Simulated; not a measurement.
# Optical spectrum of NiHS2 (model structure), level by level

How far do the settings move the optical read-outs of NiHS2 (model structure)? The cell was made here by substitution or stacking, whether or not such a phase is known.

Method: DFT, PBE+U, plane-wave PAW, default files, scalar-relativistic, independent-particle optical response without local fields.

## (1) Set-up

The cell holds 4 atoms: 1 Ni, 2 S and 1 H. Its edges and angles: a = 3.707 Å, b = 3.707 Å, c = 31.244 Å, α = 90.0°, β = 90.0°, γ = 60.0°. All O replaced by S in a single layer of NiHO2. Vacuum lies along c. The height across the vacuum is the one that the program set for its solve, not the one typed.

Coordinates:

```cif
data_structure
_symmetry_space_group_name_H-M 'P 1'
_symmetry_Int_Tables_number 1
_cell_length_a 3.7071
_cell_length_b 3.7071
_cell_length_c 31.2437
_cell_angle_alpha 90.000
_cell_angle_beta 90.000
_cell_angle_gamma 60.000
_cell_volume 371.85
loop_
_atom_site_label
_atom_site_type_symbol
_atom_site_fract_x
_atom_site_fract_y
_atom_site_fract_z
_atom_site_occupancy
Ni1 Ni 0.66667 0.66667 0.28385 1
S2 S 0.00000 0.00000 0.24435 1
S3 S 0.33333 0.33333 0.32430 1
H4 H 0.33333 0.33333 0.36347 1
```

## (2) Relaxation

Spectra hang on bond lengths, so the cell is first brought to its minimum.

This step: DFT, PBE+U, plane-wave PAW, default files, scalar-relativistic, relaxation.

input.yaml

```yaml
crystal:
  lattice:
    - [3.70711275, 0.0, 0.0]
    - [1.85355638, 3.21045382, 0.0]
    - [0.0, 0.0, 18.99039193]
  atoms:
    - { symbol: Ni, position: [0.66666667, 0.66666667, 0.46700323], spin: 1.0 }
    - { symbol: S, position: [0.0, 0.0, 0.4020073] }
    - { symbol: S, position: [0.33333333, 0.33333333, 0.53354898] }
    - { symbol: H, position: [0.33333333, 0.33333333, 0.5979927] }
  periodic: [true, true, false]
magnetization:
  spin_polarized: true
kpoints:
  mp_grid: { grid: [8, 8, 1] }
scf:
  occupations: { method: fermi_dirac, width: 0.05 }
hamiltonian:
  xc: pbe
  pseudopotentials: { kind: paw }
  hubbard: [{ species: Ni, l: d, u_eff: 6.2 }]
output:
  forces: true
  stress: true
relax:
  f_tol: 0.02
  max_steps: 50
  cell: {}
```

Launch:

```
dft run input.yaml --threads 4 --pin off --max-ram 8192MiB --backend cpu --events-out ev --progress --plain --runs-dir out
```

Numbers of over 12 decimals in the logs are rounded to 6 here.

Output:

```text
[...]
cell:  # Å, volume = 337.5495 Å³
    - [3.532013, -2.750400549896458e-9, 0]
    - [1.766007, 3.058813, 0]
    - [0, 0, 31.243679]
  atoms:
    - { symbol: Ni, position: [0.666667, 0.666667, 0.284208] }
    - { symbol: S, position: [1.27213055594283e-17, 4.625929272718072e-17, 0.243261] }
    - { symbol: S, position: [0.333333, 0.333333, 0.322402] }
    - { symbol: H, position: [0.333333, 0.333333, 0.366097] }
[key lines of the parts left out:]
SCF converged after 10 iterations
Magnetization: 1.0001 μB (16.0000 up, 15.0000 down)
Free energy (F): -7657.604739 eV
Fermi energy:    -5.104442 eV
P = ½ c Tr σ = -0.0042 N/m
```

Wall time 61 s (4 threads of Intel Xeon Platinum 8259CL at 2.50GHz (Skylake/Cascade Lake), shared host); peak memory 0.81 GiB.

With the open boundary the program solves in a cell lengthened to 31.2 Å along the normal; volumes below are of that cell.

The steps of the relaxation:

```
step  energy less that of the first step (eV)  largest force component (eV/Å)  volume (Å³)
   1                                   0.0000                          5.1580       371.85
   2                                  -0.3009                          2.2118       359.64
   3                                  -0.4138                          0.4021       339.97
   4                                  -0.4175                          0.0916       336.46
   5                                  -0.4179                          0.0767       336.88
   6                                  -0.4183                          0.0304       337.19
   7                                  -0.4183                          0.0003       337.55
  8*                                  -0.4162                          0.0012       337.55
  8*                                  -0.4162                          0.0012       337.55
```

Relaxation steps marked * repeat the geometry before them on a plane-wave basis chosen anew for their cell, so energy and pressure can jump there.

Forces are held to the 6 operations that the run works with; a distortion that breaks them can't arise in this run.

| cell as run | before | after | change |
| --- | --- | --- | --- |
| a (Å) | 3.707 | 3.532 | -4.7 % |
| b (Å) | 3.707 | 3.532 | -4.7 % |

The atoms that moved most (Å, along periodic axes as changes of fractional coordinates times the final cell, across vacuum about the mean position):

```
atom     dx     dy      dz  length
  H4  0.000  0.000   0.082   0.082
  S3  0.000  0.000  -0.059   0.059
  S2  0.000  0.000  -0.034   0.034
 Ni1  0.000  0.000   0.011   0.011
```

The relaxed structure:

```xyz
4
Lattice="3.5320 0.0000 0.0000 1.7660 3.0588 0.0000 0.0000 0.0000 31.2437" Properties=species:S:1:pos:R:3
Ni    3.5320    2.0392    8.8797
S     0.0000    0.0000    7.6004
S     1.7660    1.0196   10.0730
H     1.7660    1.0196   11.4382
```

The relaxation ends with a largest force component of 0.0012 eV/Å.

## (3) Spectrum

The spectrum is a sum over vertical transitions between filled and empty bands at the fixed density, so many empty bands are needed.

This step: DFT, PBE+U, plane-wave PAW, default files, scalar-relativistic, independent-particle optical response without local fields.

input.yaml

```yaml
crystal:
  lattice:
    - [3.5320134934, -2.8e-09, 0.0]
    - [1.7660067491, 3.0588134104, 0.0]
    - [0.0, 0.0, 31.2436791171]
  atoms:
    - { symbol: Ni, position: [0.6666666667, 0.6666666667, 0.2842077468], spin: 1.0 }
    - { symbol: S, position: [0.0, 0.0, 0.2432605692] }
    - { symbol: S, position: [0.3333333333, 0.3333333333, 0.3224016119] }
    - { symbol: H, position: [0.3333333333, 0.3333333333, 0.3660966809] }
  periodic: [true, true, false]
magnetization:
  spin_polarized: true
kpoints:
  mp_grid: { grid: [11, 11, 1] }
scf:
  occupations: { method: fermi_dirac, width: 0.1 }
hamiltonian:
  xc: pbe
  pseudopotentials: { kind: paw }
  hubbard: [{ species: Ni, l: d, u_eff: 6.2 }]
output:
  optics:
    e_range: [0, 10]
    de: 0.05
    sigma: 0.1
    drude_damping: 0.03
    nscf_kmesh: { grid: [21, 21, 1] }
    bands: { spectra_wanted_up_to: 10 }
```

Output:

```text
[...]
Crystal: 4 atoms, lattice volume = 337.550 Å³
Basis set: ecut = 420 eV, 6579 PW (Γ)
Bands: 20, of which v1, the nominal top of the filled ones, is band 16 counted from 1 (15 counted from 0)
[...]
k-points: 16 of 121 (time reversal used)
[...]
SCF 1 converged in 34 iterations: F = -7657.630805 eV  dr2 = 1.19e-12
[...]
SCF converged after 34 iterations
Magnetization: 1.0047 μB (16.0024 up, 14.9976 down)
[...]
Free energy (F): -7657.630805 eV
[...]
Fermi energy:    -5.131531 eV
[...]
(head of the table of spectra)
# intraband_term = drude
# n_periodic_directions = 2
# eps1_interband_at_0(xx yy zz xy xz yz) = 16.164011 16.164011 2.268856 0.000000 0.000000 -0.000000
# eps1_interband_at_0_completed(xx yy zz) = 16.180810 16.180810 2.285231
# k_sum = mesh_cells
# eps2_relative_error = 0.0014
# drude_weight_relative_error = 0.0049
# eps1_interband_at_0_relative_error = 0.0175
# f_sum_interband_n_eff(xx yy zz) = 14.209124 14.209124 14.687099
# f_sum_interband_n_eff_momentum_only(xx yy zz) = 15.376426 15.376426 16.107258
# fermi_ev = -5.126774
# fermi_mp_grid = 21 21 1
# fermi_mp_shift = 0 0 0
# occupation_method = fermi_dirac
# smearing_width_ev = 1e-1
# drude_damping_ev = 3e-2
# drude_plasma_energy_squared_ev2(xx yy zz xy xz yz) = 1.186140 1.186140 0.000000 0.000000 0.000000 0.000000
# drude_plasma_energy_ev(xx yy zz) = 1.089100 1.089100 0.000000
# f_sum_intraband_n_eff(xx yy zz) = 0.290375 0.290375 0.000000
# f_sum_n_eff(xx yy zz) = 14.499498 14.499498 14.687099 of n_electrons = 31.000000
```

Run time: 2.2 min. Hardware: 4 threads; peak memory 3.3 GiB; 8.3 min of CPU time.

Read-outs, printed or worked out from the files:

| Property | Result |
| --- | --- |
| magnetization | 1.005 μB |
| absolute magnetization | 1.819 μB |
| site moments | 1.319, -0.2566, 0.008748, 0.01039 μB |
| strongest absorbance peak | 9.281 eV |
| peak absorbance | 13.23 % |
| bands summed | 56 |
| spectra valid up to | 16.12 eV |
| program's estimate of the k-sum error in Im epsilon | 0.14 % |
| electrons in the f-sum | 14.50 |

The absorbance of the free sheet, E ∥ x or y has structure finer than the step of the table below, so its rows give means over 0.5 eV, whole bins alone (the curve runs from 0.3 to 10 eV). Peaks (eV: height): 0.50: 10.5, 2.85: 7.64, 4.70: 6.16, 6.70: 12.3, 7.75: 12.6, 8.60: 12.9, 9.30: 13.2.

Table of absorbance of the free sheet, E ∥ x or y by photon energy; means over each step:

photon energy (eV), absorbance of the free sheet, E ∥ x or y (%) and a bar:
```
      1.0        3.6 #######
      1.5        2.7 ####
      2.0        1.2 
      2.5        3.1 #####
      3.0        6.1 #############
      3.5        4.0 ########
      4.0        3.0 #####
      4.5        5.5 ###########
      5.0        3.2 #####
      5.5        3.0 #####
      6.0        3.0 #####
      6.5        8.1 ###################
      7.0        8.3 ###################
      7.5        9.8 #######################
      8.0       11.5 ############################
      8.5       12.0 #############################
      9.0       11.6 ############################
      9.5       12.4 ##############################
```

## (4) Functional PBEsol

Another local or semilocal functional on the same cell shows how much of the result is the choice of functional.

This step: DFT, PBEsol+U, plane-wave PAW, default files, scalar-relativistic, independent-particle optical response without local fields.

input.yaml, as its differences from that of step 3:

```diff
@@ -18,3 +18,3 @@
 hamiltonian:
-  xc: pbe
+  xc: pbesol
   pseudopotentials: { kind: paw }
```

Output:

```text
[...]
Crystal: 4 atoms, lattice volume = 337.550 Å³
Basis set: ecut = 420 eV, 6579 PW (Γ)
Bands: 20, of which v1, the nominal top of the filled ones, is band 16 counted from 1 (15 counted from 0)
[...]
k-points: 16 of 121 (time reversal used)
[...]
SCF 1 converged in 33 iterations: F = -7588.227485 eV  dr2 = 1.39e-12
[...]
SCF converged after 33 iterations
Magnetization: 1.0057 μB (16.0028 up, 14.9972 down)
[...]
Free energy (F): -7588.227485 eV
[...]
Fermi energy:    -5.112825 eV
[...]
(head of the table of spectra)
# intraband_term = drude
# n_periodic_directions = 2
[...]
# eps1_interband_at_0_completed(xx yy zz) = 16.379804 16.379804 2.320420
# k_sum = mesh_cells
# eps2_relative_error = 0.0014
# drude_weight_relative_error = 0.0050
# eps1_interband_at_0_relative_error = 0.0102
# f_sum_interband_n_eff(xx yy zz) = 14.217471 14.217471 14.692181
# f_sum_interband_n_eff_momentum_only(xx yy zz) = 15.386704 15.386704 16.116342
# fermi_ev = -5.108150
# fermi_mp_grid = 21 21 1
# fermi_mp_shift = 0 0 0
# occupation_method = fermi_dirac
# smearing_width_ev = 1e-1
# drude_damping_ev = 3e-2
[...]
# drude_plasma_energy_ev(xx yy zz) = 1.093904 1.093904 0.000000
# f_sum_intraband_n_eff(xx yy zz) = 0.292942 0.292942 0.000000
# f_sum_n_eff(xx yy zz) = 14.510412 14.510412 14.692181 of n_electrons = 31.000000
```

Wall time 2.4 min (4 threads); peak memory 3.2 GiB; 9 min of CPU time.

This step gave:

| Property | Result |
| --- | --- |
| magnetization | 1.006 μB |
| absolute magnetization | 1.726 μB |
| site moments | 1.267, -0.2259, 0.01019, 0.01042 μB |
| strongest absorbance peak | 9.221 eV |
| peak absorbance | 12.96 % |
| spectra valid up to | 16.10 eV |
| electrons in the f-sum | 14.51 |

The absorbance of the free sheet has structure finer than the step of the table below, so its rows give means over 0.25 eV, whole bins alone (the curve runs from 0.3 to 10 eV). Peaks (eV: height): base run 0.500: 10.5, 2.850: 7.64, 4.700: 6.16, 6.700: 12.3, 7.750: 12.6, 8.600: 12.9, 9.300: 13.2; functional PBEsol 0.500: 10.8, 2.700: 7.67, 4.550: 6.64, 6.600: 12.8, 8.600: 12.6, 9.200: 12.9.

The runs together. The absorbance of the free sheet by photon energy; means over each step:

```csv
photon energy (eV),base run (%),functional PBEsol (%)
0.50,8.96,9.14
0.75,4.77,4.80
1.00,3.68,3.78
1.25,3.20,3.18
1.50,2.72,2.66
1.75,1.85,1.82
2.00,1.12,1.16
2.25,1.20,2.66
2.50,3.14,4.96
2.75,5.89,6.74
3.00,6.05,5.65
3.25,5.32,5.14
3.50,3.93,3.26
3.75,2.69,2.77
4.00,3.05,3.11
4.25,3.98,5.30
4.50,5.55,5.99
4.75,5.02,3.55
5.00,2.88,2.79
5.25,2.95,2.63
5.50,3.00,2.82
5.75,3.01,3.20
6.00,2.85,3.42
6.25,3.92,4.67
6.50,8.01,9.77
6.75,10.7,10.3
7.00,7.90,7.84
7.25,8.01,7.88
7.50,9.46,9.81
7.75,12.1,11.9
8.00,11.3,11.7
8.25,11.2,11.9
8.50,12.3,12.1
8.75,11.8,11.3
9.00,11.2,11.2
9.25,12.9,12.7
9.50,12.2,12.0
9.75,11.7,11.5
```

Against step 3 (now PBEsol+U), the absolute moment goes from 1.82 to 1.73 μB and the peak absorbance goes from 13.2 % to 13.0 %.

## (5) Results

```json
{"strongest absorbance peak": "9.28 eV", "peak absorbance": "13.2 %"}
```

What this shows: In the base run the highest peak of the absorbance, the carriers’ rise at the lowest energies apart, is 13.2 % of normally incident light, at 9.28 eV (E ∥ x, up to 10 eV). The carriers' damping of 0.03 eV is typed, not computed; it shapes the response at the lowest energies. The magnetic state comes from one start and need not be the lowest. In the base run the cell is 31.2 Å high, and the in-plane polarisability is (ε − 1) times that height over 4π; a run in another cell uses its own height. The Fermi-Dirac width of 0.1 eV acts as an electron temperature of 1200 K in the carriers' term.

[Logs are printed without paths, hosts, clocks, repeated set-up lines and the standing remarks that a program may print on its own settings, such as how far it seeks lower states.]

[Hosts, paths, dates, database ids (printed as entryN), source tags and the programs' standing remarks are cut or masked in the printed files.]
